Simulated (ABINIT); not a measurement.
# Quasiparticle gap of TlBr (Pm-3m) in ABINIT, part 3 of 3

Aim: the G0W0 gap of TlBr (Pm-3m) on PBE, step by step.

ABINIT 10.8.3; PBE and many-body steps on it, plane waves. Known limits of the many-body steps: not at the basis limit; no spin-orbit coupling; coarse k mesh.

So far. Step 3 (Bands along the symmetry lines): The gap is 1.863 eV, as in the run before at this level. Step 4 (Empty states on the mesh, 2×2×2 mesh, 48 bands): On this mesh the gap is 1.863 eV.

## 5. Screening, 2×2×2 mesh, 44 bands, screening to 87.1 eV

The RPA dielectric matrix is built and inverted for each q.

This step: RPA screening on PBE, plane waves, norm-conserving pseudopotentials.

Contents of run.abi:

```
acell 3*1.0 Angstrom
rprim 
  3.980000000000 0.000000000000 0.000000000000
  0.000000000000 3.980000000000 0.000000000000
  0.000000000000 0.000000000000 3.980000000000
ntypat 2
znucl 81 35
natom 2
typat 1 2
xred 
  0.000000000000 0.000000000000 0.000000000000
  0.500000000000 0.500000000000 0.500000000000
pp_dirpath "pseudos"
pseudos "Tl.upf, Br.upf"
ecut 34
ngkpt 2 2 2
nshiftk 1
shiftk 0 0 0
kptopt 1
chksymbreak 0
istwfk *1
occopt 1
irdwfk 1
optdriver 3
nband 44
ecuteps 3.2
inclvkb 2
awtr 1
symchi 1
indata_prefix "in"
outdata_prefix "out"
tmpdata_prefix "tmp"
```

Launch:

```console
$ OMP_NUM_THREADS=1 mpirun -n 4 abinit run.abi > log
```

Numbers of over 12 decimals in the logs are rounded to 6 here.

The log of the run:

```text
.Version 10.8.3 of ABINIT. v10.8.2 released Aug 2026.

 Symmetries : space group Pm -3 m (#221); Bravais cP (primitive cubic)
[... echo of the input left out ...]
== DATASET  1 ==================================================================
-   mpi_nproc: 4, omp_nthreads: 1 (-1 if OMP is not activated)

--- !DatasetInfo
iteration_state: {dtset: 1, }
dimensions: {natom: 2, nkpt: 4, mband: 44, nsppol: 1, nspinor: 1, nspden: 1, mpw: 4068, }
cutoff_energies: {ecut:  34.0, pawecutdg:  -1.0, }
electrons: {nelect:   3.80000000E+01, charge:   0.00000000E+00, occopt:   1.00000000E+00, tsmear:   1.00000000E-02, }

 SCREENING: Calculation of the susceptibility and dielectric matrices

 Based on a program developped by R.W. Godby, V. Olevano, G. Onida, and L. Reining.
 Incorporated in ABINIT by V. Olevano, G.-M. Rignanese, and M. Torrent.
.Using double precision arithmetic ; gwpc =  8

[... cell and pseudopotentials left out ...]
--------------------------------------------------------------------------------

 ==== K-mesh for the wavefunctions ====
 Number of points in the irreducible wedge :     4
[... list of points left out ...]
 Together with 48 symmetry operations and time-reversal symmetry
 yields     8 points in the full Brillouin Zone.

 ==== Q-mesh for the screening function ====
 Number of points in the irreducible wedge :     4
[... list of points left out ...]
 Together with 48 symmetry operations and time-reversal symmetry
 yields     8 points in the full Brillouin Zone.

 setmesh: FFT mesh size selected  =    25x   25x   25
          total number of points  =        15625

 vcoul_init : cutoff-mode = AUXILIARY_FUNCTION
 q-points for optical limit:   1
     1)      0.000010    0.000020    0.000030

- screening: taking advantage of time-reversal symmetry
- Maximum band index for partially occupied states nbvw = 19
- Remaining bands to be divided among processors   nbcw = 25
- Number of bands treated by each node ~6

 Number of electrons calculated from density =   38.0000; Expected =   38.0000
 average of density, n =  0.089318
 r_s =    1.3878
 omega_plasma =   28.8287 [eV]

 calculating chi0 at frequencies [eV] :
  1    0.000000E+00    0.000000E+00
  2    0.000000E+00    2.882866E+01

--------------------------------------------------------------------------------
  q-point number  1        q = ( 0.000000, 0.000000, 0.000000) [r.l.u.]
--------------------------------------------------------------------------------
[... chi0 elements left out ...]
 For q-point:  0.000010 0.000020 0.000030
  dielectric constant =  15.9406
  dielectric constant without local fields =  17.9053

  Average fulfillment of the sum rule on Im[epsilon] for q-point    1 :     25.93  [%]
[... wings left out ...]
  q-point number  2        q = ( 0.500000, 0.000000, 0.000000) [r.l.u.]
--------------------------------------------------------------------------------
[... chi0 elements left out ...]
  Average fulfillment of the sum rule on Im[epsilon] for q-point    2 :     35.87  [%]

 [... 2 further q-points ...]
```

The job ended after 4.4 s (4 MPI ranks of Intel Xeon Platinum 8488C (Sapphire Rapids), shared host; peak memory 0.41 GiB; 17 s of CPU time).

This step gave:

| Quantity | Value |
| --- | --- |
| ε∞ with local fields, on this mesh, along the program's q direction | 15.94 |
| the same without local fields | 17.91 |
| plasma frequency | 28.83 eV |
| plane waves in the screening matrix | 123 |

Local fields lower ε∞ by 11 %. On a Γ-centred mesh this coarse the value itself is usually too large, while a short band sum pulls it down.

## 6. Self-energy, 2×2×2 mesh, 44 bands, screening to 87.1 eV

The self-energy is evaluated for the states that the input lists, and the levels follow from it, in one-shot runs by the linearised quasiparticle equation.

This step: G0W0 on PBE, plane waves, norm-conserving pseudopotentials.

run.abi: that of step 5 with these lines changed.

```diff
@@ -23,8 +23,17 @@
 irdwfk 1
-optdriver 3
+optdriver 4
 nband 44
+gwcalctyp 0
+ecutsigx 34
+symsigma 1
+nkptgw 2
+kptgw 
+  0.5000000000 0.0000000000 0.0000000000
+  0.0000000000 0.0000000000 0.0000000000
+bdgw 
+  17 22
+  17 21
 ecuteps 3.2
-inclvkb 2
-awtr 1
-symchi 1
+irdscr 1
+ppmodel 1
 indata_prefix "in"
```

The log of the run:

```text
.Version 10.8.3 of ABINIT. v10.8.2 released Aug 2026.

 Symmetries : space group Pm -3 m (#221); Bravais cP (primitive cubic)
[... echo of the input left out ...]
== DATASET  1 ==================================================================
-   mpi_nproc: 4, omp_nthreads: 1 (-1 if OMP is not activated)

--- !DatasetInfo
iteration_state: {dtset: 1, }
dimensions: {natom: 2, nkpt: 4, mband: 44, nsppol: 1, nspinor: 1, nspden: 1, mpw: 4068, }
cutoff_energies: {ecut:  34.0, pawecutdg:  -1.0, }
electrons: {nelect:   3.80000000E+01, charge:   0.00000000E+00, occopt:   1.00000000E+00, tsmear:   1.00000000E-02, }

 SIGMA: Calculation of the GW corrections

 Based on a program developped by R.W. Godby, V. Olevano, G. Onida, and L. Reining.
 Incorporated in ABINIT by V. Olevano, G.-M. Rignanese, and M. Torrent.
.Using double precision arithmetic ; gwpc =  8

[... cell and pseudopotentials left out ...]
--------------------------------------------------------------------------------

 ==== K-mesh for the wavefunctions ====
 Number of points in the irreducible wedge :     4
[... list of points left out ...]
 Together with 48 symmetry operations and time-reversal symmetry
 yields     8 points in the full Brillouin Zone.

 ==== Q-mesh for screening function ====
 Number of points in the irreducible wedge :     4
[... list of points left out ...]
 Together with 48 symmetry operations and time-reversal symmetry
 yields     8 points in the full Brillouin Zone.

 vcoul_init : cutoff-mode = AUXILIARY_FUNCTION
 q-points for optical limit:   1
     1)      0.000010    0.000020    0.000030
 setmesh: FFT mesh size selected  =    40x   40x   40
          total number of points  =        64000

 Number of electrons calculated from density =   38.0000; Expected =   38.0000
 average of density, n =  0.089318
 r_s =    1.3878
 omega_plasma =   28.8287 [eV]

 === KS Band Gaps ===
  >>>> For spin  1
   Minimum direct gap =   1.8625 [eV], located at k-point      :   0.5000  0.0000  0.0000
   Fundamental gap    =   1.8625 [eV], Top of valence bands at :   0.5000  0.0000  0.0000
                                       Bottom of conduction at :   0.5000  0.0000  0.0000
 SIGMA fundamental parameters:
 PLASMON POLE MODEL  1
 number of plane-waves for SigmaX                 3959
 number of plane-waves for SigmaC and W            123
 number of plane-waves for wavefunctions          3959
 number of bands                                    44
 number of independent spin polarizations            1
 number of spinorial components                      1
 number of k-points in IBZ                           4
 number of q-points in IBZ                           4
 number of symmetry operations                      48
 number of k-points in BZ                            8
 number of q-points in BZ                            8
 number of frequencies for dSigma/dE                 9
 frequency step for dSigma/dE [eV]                0.25
 number of omega for Sigma on real axis              0
 max omega for Sigma on real axis  [eV]           0.00
 zcut for avoiding poles [eV]                     0.10

 EPSILON^-1 parameters (SCR file):
 dimension of the eps^-1 matrix on file            123
 dimension of the eps^-1 matrix used               123
 number of plane-waves for wavefunctions          3959
 number of bands                                    44
 number of q-points in IBZ                           4
 number of frequencies                               2
 number of real frequencies                          1
 number of imag frequencies                          1

 matrix elements of self-energy operator (all in [eV])

 Perturbative Calculation

--- !SelfEnergy_ee
iteration_state: {dtset: 1, }
kpoint     : [   0.500,    0.000,    0.000, ]
spin       : 1
KS_gap     :    1.862
QP_gap     :    2.984
Delta_QP_KS:    1.122
data: !SigmaeeData |
     Band     E0 <VxcDFT>   SigX SigC(E0)      Z dSigC/dE  Sig(E)    E-E0       E
       17   3.024 -14.834 -19.890   3.730   0.790  -0.265 -15.882  -1.048   1.976
       18   3.024 -14.834 -19.890   3.730   0.790  -0.265 -15.882  -1.048   1.976
       19   3.826 -14.973 -18.436   2.728   0.804  -0.244 -15.564  -0.591   3.235
       20   5.688  -9.352  -5.578  -3.130   0.825  -0.212  -8.821   0.530   6.219
       21   9.598  -9.956  -5.281  -3.321   0.821  -0.217  -8.843   1.113  10.710
       22   9.598  -9.956  -5.281  -3.321   0.821  -0.217  -8.843   1.113  10.710

--- !SelfEnergy_ee
iteration_state: {dtset: 1, }
kpoint     : [   0.000,    0.000,    0.000, ]
spin       : 1
KS_gap     :    8.321
QP_gap     :    9.908
Delta_QP_KS:    1.587
data: !SigmaeeData |
     Band     E0 <VxcDFT>   SigX SigC(E0)      Z dSigC/dE  Sig(E)    E-E0       E
       17   2.525 -13.926 -18.837   3.653   0.788  -0.269 -14.918  -0.992   1.533
       18   2.525 -13.926 -18.837   3.653   0.788  -0.269 -14.918  -0.992   1.533
       19   2.525 -13.926 -18.837   3.653   0.788  -0.269 -14.918  -0.992   1.533
       20  10.846  -8.430  -3.895  -3.807   0.818  -0.222  -7.834   0.596  11.441
       21  10.846  -8.430  -3.895  -3.807   0.818  -0.222  -7.834   0.596  11.441

== END DATASET(S) ==============================================================
================================================================================

 -outvars: echo values of variables after computation  --------
           etotal      0.0000000000E+00
            nband          44
             nkpt           4
          spgroup         221
 [... the other variables as echoed above ...]

 Calculation completed.
```

It took 4 s on 4 MPI ranks; peak memory 0.55 GiB; 15 s of CPU time.

This step gave:

```yaml
g0w0_gap_on_the_points_computed: 2.984 eV
starting_gap_on_the_mesh: 1.863 eV
k_of_the_valence_top: 0.5, 0, 0
k_of_the_conduction_bottom: 0.5, 0, 0
z_at_the_valence_top: 0.804
z_at_the_conduction_bottom: 0.825
least_direct_g0w0_gap_on_the_computed_points: 2.984 eV
```

The gap on the mesh goes from 1.86 eV to 2.98 eV, a correction of +1.12 eV.

Limits: finite bands, cutoff and mesh; no spin-orbit coupling; coarse k mesh. v1 is the top filled band, c1 the lowest empty one. Levels before and after the correction, in eV, zero at the valence-band top of each column:

|  | conduction bottom | valence top |
| --- | --- | --- |
| Kohn-Sham | 1.86 | 0.00 |
| G0W0 | 2.98 | 0.00 |

|  | level | energy (eV) |
| --- | --- | --- |
| Kohn-Sham | (0.5 0 0) v3-v2 | -0.802 |
| Kohn-Sham | (0.5 0 0) v1 | 0.000 |
| Kohn-Sham | (0.5 0 0) c1 | 1.863 |
| Kohn-Sham | (0.5 0 0) c2-c3 | 5.772 |
| G0W0 | (0.5 0 0) v3-v2 | -1.259 |
| G0W0 | (0.5 0 0) v1 | 0.000 |
| G0W0 | (0.5 0 0) c1 | 2.984 |
| G0W0 | (0.5 0 0) c2-c3 | 7.475 |

## 7. Where the time went

Times are wall times on 4 MPI ranks of Intel Xeon Platinum 8488C (Sapphire Rapids), shared host, good to a factor of about two.

| step | time | share | memory (GiB) |
| --- | --- | --- | --- |
| ground state | 19 s | 32 % | 0.34 |
| bands along the symmetry lines | 24 s | 40 % | 0.36 |
| empty states on the mesh | 7.6 s | 13 % | 0.3 |
| screening | 4.4 s | 8 % | 0.41 |
| self-energy | 4 s | 7 % | 0.55 |

## 8. What came out

```yaml
pbe_gap: 1.86 eV, direct
g0w0_gap_on_the_mesh: 2.98 eV
gw_settings: 2×2×2 mesh, 44 bands, screening to 87.1 eV, Godby-Needs plasmon pole
known_limits: not at the basis limit; no spin-orbit coupling; coarse k mesh
```

G0W0 moves the gap on the mesh from 1.86 eV to 2.98 eV (+1.12 eV), with Z of 0.80 and 0.82 at the edges. Local fields lower the RPA ε∞ on this mesh from 17.91 to 15.94; a Γ-centred mesh this coarse tends to raise both, most where the direct gap is narrow, while a short band sum lowers them. Only 2 of the mesh's irreducible points were corrected, so a valley elsewhere could overtake. Bands and cutoff are finite, so the gap is not at the basis limit. The miss can reach some tenths of an eV and take either sign; the mesh is an error of its own. In the G0W0 run levels were corrected at 2 k points alone, so a gap called «on the mesh» is the least over those, and an edge elsewhere would be missed. The 2×2×2 mesh is coarse for this cell, which bears on the long-range parts of exchange and screening. Where an edge is built on 6p states of lead, bismuth or thallium, scalar-relativistic gaps usually stand too wide, by a few tenths to over one eV. The many-body steps are scalar-relativistic: spin-orbit coupling is not in them.

[Paths, hosts, dates, memory and timing lines, banners, echoed tables and standing remarks are left out of the program output.]

[Logs are printed without paths, hosts, clocks, repeated set-up lines and the standing remarks that a program may print on its own settings, such as how far it seeks lower states.]

[Runs of the session that timed out or met a known fault of the program may be left out.]

[Hosts, paths, dates, database ids (printed as entryN), source tags and the programs' standing remarks are cut or masked in the printed files.]

[G0W0 gaps are taken among the corrected bands and points alone; a level outside them can change the order at an edge.]

[Where the unnamed code stands beside ABINIT at settings called matched, ABINIT's density can come from a denser mesh and the files from another edition; pairs whose starting gaps differed by over 0.03 eV were left out, so agreement reads better than it is.]
